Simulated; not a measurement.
# Charge state −1 of V_B in BP (F-43m)

Aim: the structure, spin and electronic states of V_B in BP (F-43m) with charge −1. The model is a cell of 64 host atoms with 1 B taken out.

Calculated with an electronic-structure code; plane-wave PAW DFT, r2SCAN; relaxation and single points of a defect supercell at fixed charge in a uniform background.

**1. The starting structure**

The cell holds 63 atoms: 31 B and 32 P. Its edges and angles: a = 9.073 Å, b = 9.073 Å, c = 9.073 Å, α = 90.0°, β = 90.0°, γ = 90.0°. It derives from BP (space group F-43m). Nearest the centre at fractional (0.500, 0.500, 0.500): P16 at 1.96 Å, P23 at 1.96 Å, P60 at 1.96 Å, P38 at 1.96 Å, B57 at 3.21 Å, B59 at 3.21 Å, B58 at 3.21 Å, B28 at 3.21 Å. The cell carries charge −1.

Structure file:

```xyz
63
Lattice="9.0727 0.0000 0.0000 0.0000 0.0000 -9.0727 0.0000 9.0727 0.0000" Properties=species:S:1:pos:R:3 pbc="T T T"
B     0.0000    0.0000    0.0000
B     0.0000    2.2682   -2.2682
B     2.2682    2.2682    0.0000
B     2.2682    0.0000   -2.2682
P     1.1341    1.1341   -1.1341
P     1.1341    3.4023   -3.4023
P     3.4023    3.4023   -1.1341
P     3.4023    1.1341   -3.4023
B     0.0000    4.5364    0.0000
B     0.0000    6.8046   -2.2682
B     2.2682    6.8046    0.0000
B     2.2682    4.5364   -2.2682
P     1.1341    5.6705   -1.1341
P     1.1341    7.9386   -3.4023
P     3.4023    7.9386   -1.1341
P     3.4023    5.6705   -3.4023
B     0.0000    0.0000   -4.5364
B     0.0000    2.2682   -6.8046
B     2.2682    2.2682   -4.5364
B     2.2682    0.0000   -6.8046
P     1.1341    1.1341   -5.6705
P     1.1341    3.4023   -7.9386
P     3.4023    3.4023   -5.6705
P     3.4023    1.1341   -7.9386
B     0.0000    4.5364   -4.5364
B     0.0000    6.8046   -6.8046
B     2.2682    6.8046   -4.5364
B     2.2682    4.5364   -6.8046
P     1.1341    5.6705   -5.6705
P     1.1341    7.9386   -7.9386
P     3.4023    7.9386   -5.6705
P     3.4023    5.6705   -7.9386
B     4.5364    0.0000    0.0000
B     4.5364    2.2682   -2.2682
B     6.8046    2.2682    0.0000
B     6.8046    0.0000   -2.2682
P     5.6705    1.1341   -1.1341
P     5.6705    3.4023   -3.4023
P     7.9386    3.4023   -1.1341
P     7.9386    1.1341   -3.4023
B     4.5364    4.5364    0.0000
B     4.5364    6.8046   -2.2682
B     6.8046    6.8046    0.0000
B     6.8046    4.5364   -2.2682
P     5.6705    5.6705   -1.1341
P     5.6705    7.9386   -3.4023
P     7.9386    7.9386   -1.1341
P     7.9386    5.6705   -3.4023
B     4.5364    0.0000   -4.5364
B     4.5364    2.2682   -6.8046
B     6.8046    2.2682   -4.5364
B     6.8046    0.0000   -6.8046
P     5.6705    1.1341   -5.6705
P     5.6705    3.4023   -7.9386
P     7.9386    3.4023   -5.6705
P     7.9386    1.1341   -7.9386
B     4.5364    6.8046   -6.8046
B     6.8046    6.8046   -4.5364
B     6.8046    4.5364   -6.8046
P     5.6705    5.6705   -5.6705
P     5.6705    7.9386   -7.9386
P     7.9386    7.9386   -5.6705
P     7.9386    5.6705   -7.9386
```

Known beforehand: the electronic dielectric constant, 9.31, and the static one, 9.42, computed on the host (DFPT, PBEsol, on the r2SCAN cell), and a cell off the functional's own equilibrium shifts the ionic part.

The cell's shortest repeat is 9.1 Å.

The total moment is held at 2 μB.

**2. Relaxing the atoms, r2SCAN**

Each atom starts 0.05 Å or so off its site in a random direction: a symmetric start keeps its symmetry, and would miss off-centre moves and Jahn–Teller distortions. Forces are taken at one point at (¼, ¼, ¼). The cell holds 1 electron more than the neutral one, with a uniform background that keeps it neutral on the whole. The moment is locked at 2 μB to get this spin state; other moments, where tried, are runs of their own.

qm1_M2.relax/input.yaml

```yaml
crystal:
  lattice:
    - [4.53637082, 0.0, 0.0]
    - [0.0, 0.0, -4.53637082]
    - [0.0, 4.53637082, 0.0]
  atoms:
    - { symbol: B, position: [0.0, 0.0, 0.0] }
    - { symbol: B, position: [0.0, 0.5, 0.5] }
    - { symbol: B, position: [0.5, 0.0, 0.5] }
    - { symbol: B, position: [0.5, 0.5, 0.0] }
    - { symbol: P, position: [0.25, 0.25, 0.25] }
    - { symbol: P, position: [0.25, 0.75, 0.75] }
    - { symbol: P, position: [0.75, 0.25, 0.75] }
    - { symbol: P, position: [0.75, 0.75, 0.25] }
  supercell: [2, 2, 2]
  defects: [{ vacancy: 56 }]
total_charge: -1
basis:
  ecutwfc: 500
  xc_grid: 2
hamiltonian:
  xc: r2scan
  pseudopotentials: { kind: paw, paw: { folder: soft_1 } }
kpoints:
  mp_grid: { grid: [1, 1, 1], shift: [0.25, 0.25, 0.25] }
magnetization:
  spin_polarized: true
  initial_magnetization: 2
  spin_locking: { lock_magnetization: hard }
scf:
  occupations: { method: fixed }
  max_iter: 100
output:
  forces: true
  charged_corrections: { epsilon: 9.31, static_epsilon: 9.42 }
relax:
  f_tol: 0.02
  max_steps: 80
  random_displacement: { amplitude: 0.05, seed: 5519 }
checkpoint:
  write: "../qm1_M2.relax.run"
  compress: false
  write_wavefunctions: true
  write_every: 100000
```

Started as:

```bash
> dft run input.yaml --threads 4 --pin off --max-ram 7536MiB --backend cpu --events-out ev --progress --plain --runs-dir out
```

Numbers of over 12 decimals in the logs are rounded to 6 here.

Log:

```text
[... repeated set-up lines and file paths are left out, and long positions are rounded to six places ...]
Warning: This run holds its total moment fixed (magnetization.spin_locking.lock_magnetization: hard) and mixes its density by anderson or broyden (scf.mixing.algorithm, typed or taken by auto). [...]
Engine: dft, x86_64-unknown-linux-gnu
Pseudopotentials: kind: paw
Pseudopotential: B, paw, valence charge 3, recommended cutoff 500 eV (meta_gga), soft_1/B.paw
Pseudopotential: P, paw, valence charge 5, recommended cutoff 500 eV (meta_gga), soft_1/P.paw
Functional definition: r2SCAN
  parameter k0 = 0.174
  parameter k1 = 0.065
  parameter a1 = 4.9479
  exchange = r2scan_x(k0 = k0, k1 = k1, a1 = a1)
  correlation = r2scan_c
Crystal: 63 atoms, lattice volume = 746.819 Å³
Basis set: ecut = 500 eV, 18949 PW (Γ), exchange–correlation on 144×144×144 points (8 copies of the dense FFT grid, shifted against one another)
Bands: 191, of which v1, the nominal top of the filled ones, is band 127 counted from 1 (126 counted from 0)
Symmetry: 1 space group operations
k-points: 1
Non-local potential: B, projectors of the file, l = 0: 2, l = 1: 2, l = 2: 1
Non-local potential: P, projectors of the file, l = 0: 2, l = 1: 2, l = 2: 1
PAW form: soft (Blöchl's): semilocal exchange-correlation on the pseudo side does not see the compensation charge
PAW frozen core: B, regenerated for the run's functional (the file was generated under x = pbe(κ = 0.804, μ = 0.219515), c = pbe(β = 0.066725))
PAW frozen core: P, regenerated for the run's functional (the file was generated under x = pbe(κ = 0.804, μ = 0.219515), c = pbe(β = 0.066725))
PAW one-centre angular grid: B, 302 points (default); XC on 223 of its mesh's 2233 points in the sphere
PAW one-centre angular grid: P, 302 points (default); XC on 160 Gauss nodes
Initial density: superposition of atomic densities (chi_scale 0.1, normalization cell)
Starting moments: Σ|m| = 2 μB on 63 of 63 sites
Initial wavefunctions: pseudopotential atomic-orbital guess
Functional: x = r2scan, c = r2scan; τ floored in thin density (d = 2e-4 eV/Å³)
SCF iter   1: F=—  HF=-29172.976491 eV  |F-HF|=—  |Δ(HF+E_count)|=         —  Δρ=4.21e-2 (↑4.18e-2 ↓4.21e-2)  dr2=5.65e1  dr2_τ=1.66e0  dr2_m=1.42e-1  M=2.000 μB ∫|m|=2.005 μB  β_m=1.20  ethr=3.10e-3  ⟨swp⟩=6.0  Hψ=1356  notcnv=0  defer=120
preconditioner: auto → Resta (q_TF=auto, 2.279 Å⁻¹)  ε∞=4.5  [insulator: Δε(μ)=0.479 eV  Ē_g=11.590 eV  n_scr=146 (ndim 8)  ℏωp=21.7 eV  f_vac=0.000  ε∞_Penn≈4.5]
spin=Collinear: Resta preconditioning applied to the charge; magnetization (m = ρ↑ − ρ↓) channel mixes plain (no charge-response kernel on spin).
SCF iter   2: F=—  HF=-29165.920841 eV  |F-HF|=—  |Δ(HF+E_count)|=    7.06e0  Δρ=2.89e-2 (↑2.88e-2 ↓2.89e-2)  dr2=2.53e1  dr2_τ=5.38e-2  dr2_m=2.18e-3  M=2.000 μB ∫|m|=2.169 μB  β_m=1.20  ethr=3.10e-3  ⟨swp⟩=2.5  Hψ=609  notcnv=0  defer=121  κ⁻¹=1.0e0(r=1)
SCF iter   3: F=—  HF=-29162.160943 eV  |F-HF|=—  |Δ(HF+E_count)|=    3.76e0  Δρ=1.04e-2 (↑1.03e-2 ↓1.04e-2)  dr2=2.90e0  dr2_τ=1.18e-2  dr2_m=2.29e-3  M=2.000 μB ∫|m|=2.297 μB  β_m=1.20  ethr=3.10e-3  ⟨swp⟩=2.0  Hψ=530  notcnv=0  defer=122  κ⁻¹=6.7e-2(r=2)
SCF iter   4: F=—  HF=-29162.078990 eV  |F-HF|=—  |Δ(HF+E_count)|=   8.20e-2  Δρ=5.11e-3 (↑5.08e-3 ↓5.11e-3)  dr2=8.03e-1  dr2_τ=2.36e-3  dr2_m=2.24e-4  M=2.000 μB ∫|m|=2.253 μB  β_m=1.20  ethr=1.14e-3  ⟨swp⟩=3.0  Hψ=528  notcnv=0  defer=123  κ⁻¹=6.9e-3(r=3)
SCF iter   5: F=—  HF=-29162.045871 eV  |F-HF|=—  |Δ(HF+E_count)|=   3.31e-2  Δρ=9.59e-4 (↑9.51e-4 ↓9.59e-4)  dr2=1.63e-2  dr2_τ=4.86e-4  dr2_m=6.79e-4  M=2.000 μB ∫|m|=2.210 μB  β_m=1.20  ethr=3.16e-4  ⟨swp⟩=2.5  Hψ=497  notcnv=0  defer=123  κ⁻¹=2.6e-4(r=4)
SCF iter   6: F=—  HF=-29162.054451 eV  |F-HF|=—  |Δ(HF+E_count)|=   8.58e-3  Δρ=7.01e-4 (↑7.01e-4 ↓6.78e-4)  dr2=7.64e-3  dr2_τ=2.20e-4  dr2_m=1.74e-5  M=2.000 μB ∫|m|=2.232 μB  β_m=1.20  ethr=6.40e-6  ⟨swp⟩=3.0  Hψ=505  notcnv=0  defer=124  κ⁻¹=8.6e-5(r=5)
SCF iter   7: F=—  HF=-29162.058267 eV  |F-HF|=—  |Δ(HF+E_count)|=   3.82e-3  Δρ=2.83e-4 (↑2.63e-4 ↓2.83e-4)  dr2=1.03e-3  dr2_τ=2.86e-5  dr2_m=3.82e-5  M=2.000 μB ∫|m|=2.237 μB  β_m=1.20  ethr=3.01e-6  ⟨swp⟩=2.0  Hψ=557  notcnv=0  defer=124  κ⁻¹=3.1e-5(r=6)
SCF iter   8: F=—  HF=-29162.059219 eV  |F-HF|=—  |Δ(HF+E_count)|=   9.51e-4  Δρ=1.11e-4 (↑1.05e-4 ↓1.11e-4)  dr2=2.73e-4  dr2_τ=2.06e-6  dr2_m=3.80e-6  M=2.000 μB ∫|m|=2.232 μB  β_m=1.20  ethr=4.06e-7  ⟨swp⟩=2.0  Hψ=485  notcnv=0  defer=124  κ⁻¹=4.4e-6(r=7)
SCF iter   9: F=—  HF=-29162.059324 eV  |F-HF|=—  |Δ(HF+E_count)|=   1.05e-4  Δρ=3.37e-5 (↑3.37e-5 ↓2.92e-5)  dr2=1.99e-5  dr2_τ=2.87e-7  dr2_m=7.66e-7  M=2.000 μB ∫|m|=2.230 μB  β_m=1.20  ethr=1.08e-7  ⟨swp⟩=3.0  Hψ=487  notcnv=0  defer=124  κ⁻¹=1.0e-6(r=8)
SCF iter  10: F=—  HF=-29162.059335 eV  |F-HF|=—  |Δ(HF+E_count)|=   1.13e-5  Δρ=1.22e-5 (↑1.22e-5 ↓1.14e-5)  dr2=3.28e-6  dr2_τ=1.82e-7  dr2_m=6.99e-8  M=2.000 μB ∫|m|=2.230 μB  β_m=1.20  ethr=3.94e-9  ⟨swp⟩=5.0  Hψ=1031  notcnv=0  κ⁻¹=2.3e-7(r=8)
SCF iter  11: F=-29162.059333 eV  HF=-29162.059334 eV  |F-HF|=7.87e-7  |Δ(HF+E_count)|=   1.66e-6  Δρ=6.82e-6 (↑6.50e-6 ↓6.82e-6)  dr2=9.32e-7  dr2_τ=7.35e-8  dr2_m=1.17e-8  M=2.000 μB ∫|m|=2.230 μB  ethr=1.29e-9  ⟨swp⟩=4.0  Hψ=869  notcnv=0
SCF 1 converged in 11 iterations: F = -29162.059333 eV  dr2 = 9.32e-7
  greatest PAW one-centre occupation: 0.796 electrons in one spin orbital (limit 2), on the P atom at site 15 (counted from 0), in its partial waves of l = 0
relax step   1: F+E_penalty+E_count = -29162.05933281 eV  Δ(F+E_penalty+E_count) = +0.000e0 eV  max|allowed force component| = 1.726e0 eV/Å  Δτ_max = 0.0000 Å  (11 SCF iters, dr2 threshold 1.00e-5 eV, accepted)
[... the SCF cycles and remarks between the steps are left out from here to the last step ...]
relax step   2: F+E_penalty+E_count = -29163.38089823 eV  Δ(F+E_penalty+E_count) = -1.322e0 eV  max|allowed force component| = 8.858e-1 eV/Å  Δτ_max = 0.0822 Å  (6 SCF iters, dr2 threshold 1.00e-4 eV, accepted)
relax step   3: F+E_penalty+E_count = -29163.75089606 eV  Δ(F+E_penalty+E_count) = -3.700e-1 eV  max|allowed force component| = 7.452e-2 eV/Å  Δτ_max = 0.0501 Å  (6 SCF iters, dr2 threshold 4.90e-5 eV, accepted)
SCF iter   1: F=—  HF=-29163.753031 eV  |F-HF|=—  |Δ(HF+E_count)|=         —  Δρ=2.77e-4 (↑2.75e-4 ↓2.77e-4)  dr2=2.01e-3  dr2_τ=2.25e-4  dr2_m=1.76e-5  M=2.000 μB ∫|m|=2.233 μB  β_m=1.20  ethr=1.29e-5  ⟨swp⟩=5.5  Hψ=754  notcnv=0  defer=124
SCF iter   2: F=—  HF=-29163.753578 eV  |F-HF|=—  |Δ(HF+E_count)|=   5.46e-4  Δρ=2.00e-4 (↑1.99e-4 ↓2.00e-4)  dr2=9.98e-4  dr2_τ=1.72e-6  dr2_m=8.75e-7  M=2.000 μB ∫|m|=2.234 μB  β_m=1.20  ethr=7.91e-7  ⟨swp⟩=2.0  Hψ=506  notcnv=0  defer=124  κ⁻¹=1.0e0(r=1)
SCF iter   3: F=—  HF=-29163.753448 eV  |F-HF|=—  |Δ(HF+E_count)|=   1.30e-4  Δρ=9.13e-5 (↑9.13e-5 ↓9.08e-5)  dr2=1.76e-4  dr2_τ=4.36e-7  dr2_m=3.31e-7  M=2.000 μB ∫|m|=2.234 μB  β_m=1.20  ethr=3.93e-7  ⟨swp⟩=2.5  Hψ=428  notcnv=0  defer=124  κ⁻¹=2.0e-1(r=2)
SCF iter   4: F=—  HF=-29163.753450 eV  |F-HF|=—  |Δ(HF+E_count)|=   2.50e-6  Δρ=2.70e-5 (↑2.68e-5 ↓2.70e-5)  dr2=1.94e-5  dr2_τ=4.29e-8  dr2_m=1.47e-7  M=2.000 μB ∫|m|=2.234 μB  β_m=1.20  ethr=6.93e-8  ⟨swp⟩=3.0  Hψ=652  notcnv=0  defer=124  κ⁻¹=6.5e-3(r=3)
SCF iter   5: F=—  HF=-29163.753980 eV  |F-HF|=—  |Δ(HF+E_count)|=   5.30e-4  Δρ=1.14e-5 (↑1.14e-5 ↓1.13e-5)  dr2=2.56e-6  dr2_τ=1.75e-8  dr2_m=8.38e-8  M=2.000 μB ∫|m|=2.234 μB  β_m=1.20  ethr=7.63e-9  ⟨swp⟩=2.5  Hψ=476  notcnv=0  defer=124  κ⁻¹=1.8e-3(r=4)
SCF iter   6: F=—  HF=-29163.753981 eV  |F-HF|=—  |Δ(HF+E_count)|=   1.10e-6  Δρ=4.95e-6 (↑4.91e-6 ↓4.95e-6)  dr2=5.48e-7  dr2_τ=4.17e-9  dr2_m=1.74e-8  M=2.000 μB ∫|m|=2.234 μB  β_m=1.20  ethr=1.01e-9  ⟨swp⟩=2.5  Hψ=445  notcnv=0  defer=124  κ⁻¹=6.1e-4(r=5)
SCF iter   7: F=—  HF=-29163.753982 eV  |F-HF|=—  |Δ(HF+E_count)|=   2.34e-7  Δρ=2.87e-6 (↑2.87e-6 ↓2.86e-6)  dr2=2.33e-7  dr2_τ=7.99e-10  dr2_m=7.97e-10  M=2.000 μB ∫|m|=2.234 μB  β_m=1.20  ethr=2.16e-10  ⟨swp⟩=3.0  Hψ=501  notcnv=0  defer=124  κ⁻¹=6.1e-5(r=6)
SCF iter   8: F=—  HF=-29163.753982 eV  |F-HF|=—  |Δ(HF+E_count)|=   6.70e-8  Δρ=9.69e-7 (↑9.69e-7 ↓9.08e-7)  dr2=2.11e-8  dr2_τ=2.67e-10  dr2_m=9.72e-10  M=2.000 μB ∫|m|=2.234 μB  β_m=1.20  ethr=3.94e-11  ⟨swp⟩=5.0  Hψ=1066  notcnv=0  κ⁻¹=2.0e-5(r=7)
SCF iter   9: F=-29163.753982 eV  HF=-29163.753982 eV  |F-HF|=1.71e-9  |Δ(HF+E_count)|=   1.33e-8  Δρ=4.95e-7 (↑4.95e-7 ↓4.79e-7)  dr2=6.20e-9  dr2_τ=3.80e-11  dr2_m=1.08e-10  M=2.000 μB ∫|m|=2.234 μB  ethr=8.32e-12  ⟨swp⟩=4.0  Hψ=795  notcnv=0
SCF 4 converged in 9 iterations: F = -29163.753982 eV  dr2 = 6.20e-9
relax step   4: F+E_penalty+E_count = -29163.75398165 eV  Δ(F+E_penalty+E_count) = -3.086e-3 eV  max|allowed force component| = 1.355e-2 eV/Å  Δτ_max = 0.0078 Å  (9 SCF iters, accepted)
NSCF: frozen V_eff on 1 k-points
the band table was solved once a step of the walk had ended and its energy, with any forces and stress, was formed, with the checks that follow a solve (2204 applications of the Hamiltonian). They found nothing against the state; [...]
iter 1 solved again at ethr=2.45e-12 eV; its pass at ethr=3.10e-3 eV (dr2=6.21e-9 eV) is discarded
SCF iter   1: F=—  HF=-29163.753982 eV  |F-HF|=—  |Δ(HF+E_count)|=         —  Δρ=4.95e-7 (↑4.95e-7 ↓4.79e-7)  dr2=6.19e-9  dr2_τ=3.81e-11  dr2_m=1.12e-10  M=2.000 μB ∫|m|=2.234 μB  β_m=1.20  ethr=2.45e-12  ⟨swp⟩=1.0  Hψ=1062  notcnv=0
SCF iter   2: F=-29163.753982 eV  HF=-29163.753982 eV  |F-HF|=1.24e-9  |Δ(HF+E_count)|=   1.41e-9  Δρ=3.60e-7 (↑3.57e-7 ↓3.60e-7)  dr2=3.47e-9  dr2_τ=1.63e-11  dr2_m=1.10e-11  M=2.000 μB ∫|m|=2.234 μB  ethr=2.44e-12  ⟨swp⟩=3.0  Hψ=664  notcnv=0
SCF 5 converged in 2 iterations: F = -29163.753982 eV  dr2 = 3.47e-9
NSCF: frozen V_eff on 1 k-points
the band table was solved once a step of the walk had ended and its energy, with any forces and stress, was formed, with the checks that follow a solve (1338 applications of the Hamiltonian). They found nothing against the state; [...]
SCF converged after 2 iterations
Stability not checked: this state was not tested for a lower state beside it, because the mixer in use, unlike msr1, does not test its closes by its own steps (another_mixer; see scf.mixing.algorithm and scf.lower_state_search)
Magnetization: 2.0000 μB (128.0000 up, 126.0000 down)
Absolute magnetization: 2.2393 μB (∫|ρ↑−ρ↓|, with the PAW one-centre terms)
Spin contamination: 0.0119 ħ² per cell (⟨S²⟩ above its minimum at these occupations)
Per-site moments (μB) at R_I (Å): [(0.00247373, 0.811217), (-0.00111465, 0.809943), (-0.00111307, 0.809738), [... 60 left out ...]
Free energy (F): -29163.753982 eV
Harris-Foulkes:  -29163.753982 eV  (|F-HF|=1.24e-9)
Internal energy: -29163.753982 eV  (E = F + TS)
E sigma→0 (E₀):  -29163.753982 eV
Fermi energy:    9.213077 (↑ 9.203364, ↓ 9.213077) eV
--- Per-component energies (eV) ---
  E_band       = 579.649645
  E_kinetic    = 3822.406959
  E_local      = -1994.236913  (includes V_loc(G=0)·N_el)
  E_nonlocal   = 1240.465747
  E_hartree    = 568.037977
  E_xc         = -3223.295117
  E_vxc        = -3456.388474  (∫ρ·V_xc dr)
  E_paw        = -20581.340563  (= ΣΔE_a)
  E_vpaw       = -325.571327  (= ΣTr[D̂ρ^β])
  E_aug_tail   = 0.000009  (compensation charges beyond the density's cutoff)
  E_vtau       = 156.897687  (kinetic-family band-sum trace: ∫τ·v_τ [+ j·A + Jᵃ·Aᵃ] dr)
  E_ewald      = -8992.313419
  E_core_change = -3.478661  (= ΣΔE_core)
  E_smearing   = -0.000000  (= −TS)
  E_closure    = 0.000000  (closes the sum)
  E_deformation_potential = -16.064604  (in the stress; not in F)
  Σ components = -29163.753982   (vs F -29163.753982, Δ=0.00e0)
--- Forces (eV/Å), atoms counted from 1 ---
  atom   1  B     -0.00105933     0.00102737     0.00041407
  atom   2  B      0.00103300    -0.00086047     0.00003644
  [... 9 atoms left out ...]
  atom  12  B      0.00573287     0.00090100    -0.00702633
  [... 3 atoms left out ...]
  atom  16  P      0.00578289     0.00592635     0.00641503
  [... 2 atoms left out ...]
  atom  19  B      0.00615635     0.00297341     0.00462627
  [... 3 atoms left out ...]
  atom  23  P      0.00752514     0.00352459    -0.01012185
  [... 3 atoms left out ...]
  atom  27  B      0.00068284    -0.00600514    -0.00065610
  atom  28  B      0.00726814     0.00740212     0.00836485
  [... 9 atoms left out ...]
  atom  38  P      0.00961108     0.01309170    -0.01307734
  [... 3 atoms left out ...]
  atom  42  B     -0.00514646    -0.00063151    -0.00232386
  [... 7 atoms left out ...]
  atom  50  B      0.00198491     0.00422700     0.00136309
  [... 9 atoms left out ...]
  atom  60  P     -0.01119724     0.00548890     0.00200924
  [... 3 atoms left out ...]
  max |Σ_I F_I| component: 3.89e-3 eV/Å
--- Charged-cell corrections in eV (Makov–Payne, q = -1.000 e, ε = 9.420) ---
  F (periodic)     = -29163.753982  (uncorrected; the corrections below are reported, never added to it)
  E_corr1          = +0.239022  (monopole, q²α_M/2εL)
  F Makov-Payne    = -29163.514960  (F + E_corr1; no measured alignment; for a localised charge, not one spread in a band: unchecked)
  no potential alignment in this run, which stands beside a crystal: run the host's input off dft write-host-input, and read the two finished runs by dft place-levels (neither reads a slab, a wire or a sheet, whose cell leaves a vacuum)
--- Band table (eV) ---
  k-point 0 ↑: bands = ["-6.9177", "-6.1811", "-6.1805", "-6.0371", [... 183 left out ...] "15.3425", "15.3430", "15.3450", "15.4458"]
  k-point 0 ↓: bands = ["-6.8889", "-6.1481", "-6.1476", "-6.0119", [... 183 left out ...] "15.4139", "15.4141", "15.4453", "15.4843"]
--- Relaxed structure (4 steps of the walk, 4 accepted, 0 SCFs on fresh bases) ---
  F+E_penalty+E_count = -29163.75398165 eV   max|allowed force component| = 1.355e-2 eV/Å
  atoms:
    - { symbol: B, position: [-0.000503, -0.000323, 0.000785] }
    - { symbol: B, position: [-0.000929, 0.249922, 0.251019] }
    [... 9 atoms left out ...]
    - { symbol: B, position: [0.248940, 0.249147, 0.501202] }
    [... 3 atoms left out ...]
    - { symbol: P, position: [0.373056, 0.373367, 0.623972] }
    [... 2 atoms left out ...]
    - { symbol: B, position: [0.248879, 0.500122, 0.250226] }
    [... 3 atoms left out ...]
    - { symbol: P, position: [0.372970, 0.622851, 0.374335] }
    [... 3 atoms left out ...]
    - { symbol: B, position: [0.250682, 0.500108, 0.749479] }
    - { symbol: B, position: [0.250589, 0.748369, 0.501090] }
    [... 9 atoms left out ...]
    - { symbol: P, position: [0.622781, 0.373146, 0.374249] }
    [... 3 atoms left out ...]
    - { symbol: B, position: [0.499877, 0.250922, 0.749442] }
    [... 7 atoms left out ...]
    - { symbol: B, position: [0.499783, 0.748319, 0.251932] }
    [... 9 atoms left out ...]
    - { symbol: P, position: [0.622644, 0.622737, 0.623854] }
    [... 3 atoms left out ...]
```

The job ended after 46 s (4 threads of Intel Xeon 6975P-C (Granite Rapids), shared host; peak memory 2.5 GiB).

The steps of the relaxation:

```
step  energy less that of the first step (eV)  largest force component (eV/Å)
   1                                   0.0000                          1.7261
   2                                  -1.3216                          0.8858
   3                                  -1.6916                          0.0745
   4                                  -1.6946                          0.0136
```

The atoms that moved most (Å, from the sites as typed, ahead of the random displacement, the mean shift of all atoms taken out):

```
atom      dx      dy      dz  length
 B58  -0.002  -0.002  -0.030   0.031
 P60  -0.017  -0.018   0.018   0.030
 B57   0.030  -0.003   0.002   0.030
 B59  -0.003   0.030   0.003   0.030
 P23  -0.014  -0.013   0.017   0.026
 P38  -0.016  -0.014   0.014   0.026
 P16  -0.013  -0.017   0.012   0.025
 P31   0.013  -0.008  -0.007   0.017
```

The largest force component ends at 0.0136 eV/Å, within the tolerance of 0.02 eV/Å. The energy fell by 1.69 eV, counted from the randomly displaced start.

The atoms nearest to the centre after the run:

```
atom  distance (Å)
 P60         1.934
 P38         1.967
 P23         1.967
 P16         1.978
 B51         3.184
 B50         3.185
 B44         3.191
 B28         3.193
 B42         3.198
 B59         3.199
 B27         3.200
 B58         3.207
 B57         3.208
 B34         3.211
 B19         3.213
 B12         3.220
```

(Part 1 of 2 ends here.)

[Logs are printed without paths, hosts, clocks, repeated set-up lines and the standing remarks that a program may print on its own settings, such as how far it seeks lower states.]

[Hosts, paths, dates, database ids (printed as entryN), source tags and the programs' standing remarks are cut or masked in the printed files.]

[A defect's name tells the site on which it was built; relaxed atoms can leave that site.]

[For some hosts the program warned that the k-mesh of the response run may be too coarse for force constants and the static dielectric constant; such warnings are not shown here.]
